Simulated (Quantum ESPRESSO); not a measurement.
# Calculated records

```cif
data_bas
_symmetry_space_group_name_H-M 'F-43m'
_symmetry_Int_Tables_number 216
_cell_length_a 4.7319
_cell_length_b 4.7319
_cell_length_c 4.7319
_cell_angle_alpha 90.000
_cell_angle_beta 90.000
_cell_angle_gamma 90.000
_cell_volume 105.95
loop_
_atom_site_label
_atom_site_type_symbol
_atom_site_symmetry_multiplicity
_atom_site_Wyckoff_symbol
_atom_site_fract_x
_atom_site_fract_y
_atom_site_fract_z
_atom_site_occupancy
B1 B 4 a 0.00000 0.00000 0.00000 1
As1 As 4 d 0.25000 0.25000 0.75000 1
_calc_subject 'BAs (F-43m): zone-centre phonons'
_calc_method 'DFT LDA, scalar-relativistic, plane waves, PseudoDojo norm-conserving pseudopotentials'
_calc_program 'Quantum ESPRESSO 7.5'
_calc_settings_of_one_run 'cutoff 88 Ry, 12×12×12 k-mesh, fixed occupations, response threshold 1.00e-18, field response on, q point (0, 0, 0)'
_calc_notes 'These are harmonic frequencies at zero temperature: anharmonic shifts and linewidths and thermal expansion are left out.'
_calc_space_group_after_relaxation 'F-43m'
_calc_volume_per_atom '13.2 Å³'
_calc_gap_on_the_k_mesh '1.12 eV'
_calc_highest_optical_zone_centre_mode_no_lo_to_term '700.6 cm⁻¹'
_calc_highest_mode_moved_by_the_lo_to_term '704.8 cm⁻¹'
_calc_mean_high_frequency_dielectric_constant '9.63'
_calc_largest_born_charge_in_size_third_of_the_trace '0.541 e'
_calc_mean_static_dielectric_constant '9.75'
_calc_imaginary_optical_modes_at_the_zone_centre_no_q_mesh_in_this_session 'none'
```

Measured cost of this study's runs, whether or not they are used above (LDA, BAs, 2 atoms), on shared hosts:

| program | run | k-mesh | cutoff | hardware | runs | wall time |
| --- | --- | --- | --- | --- | --- | --- |
| Quantum ESPRESSO's pw.x | SCF | 6×6×6 | 88 Ry | 4 MPI ranks of Arm Neoverse V2 | 1 | 2.2 s |
| Quantum ESPRESSO's pw.x | cell relaxation | 10×10×10 | 106 Ry | 4 MPI ranks of Arm Neoverse V2 | 1 | 37 s |
| Quantum ESPRESSO's pw.x | SCF | 12×12×12 | 88 Ry | 4 MPI ranks of Arm Neoverse V2 | 5 | 8.4 to 9.7 s each |
| Quantum ESPRESSO's ph.x | phonons by linear response | 12×12×12 | 88 Ry | 4 MPI ranks of Arm Neoverse V2 | 5 | 2.9 to 3 min each |
| Quantum ESPRESSO's dynmat.x | zone-centre modes, IR and Raman | 12×12×12 | 88 Ry | 1 thread of Arm Neoverse V2 | 2 | 0.47 to 0.48 s each |

Each time is that of one step. Some steps read the files of earlier runs, which need not all be listed here.

[Host names and launcher messages were left out of these logs when they were recorded.]

[Logs are printed without paths, hosts, clocks, repeated set-up lines and the standing remarks that a program may print on its own settings, such as how far it seeks lower states.]

[Hosts, paths, dates, database ids (printed as entryN), source tags and the programs' standing remarks are cut or masked in the printed files.]
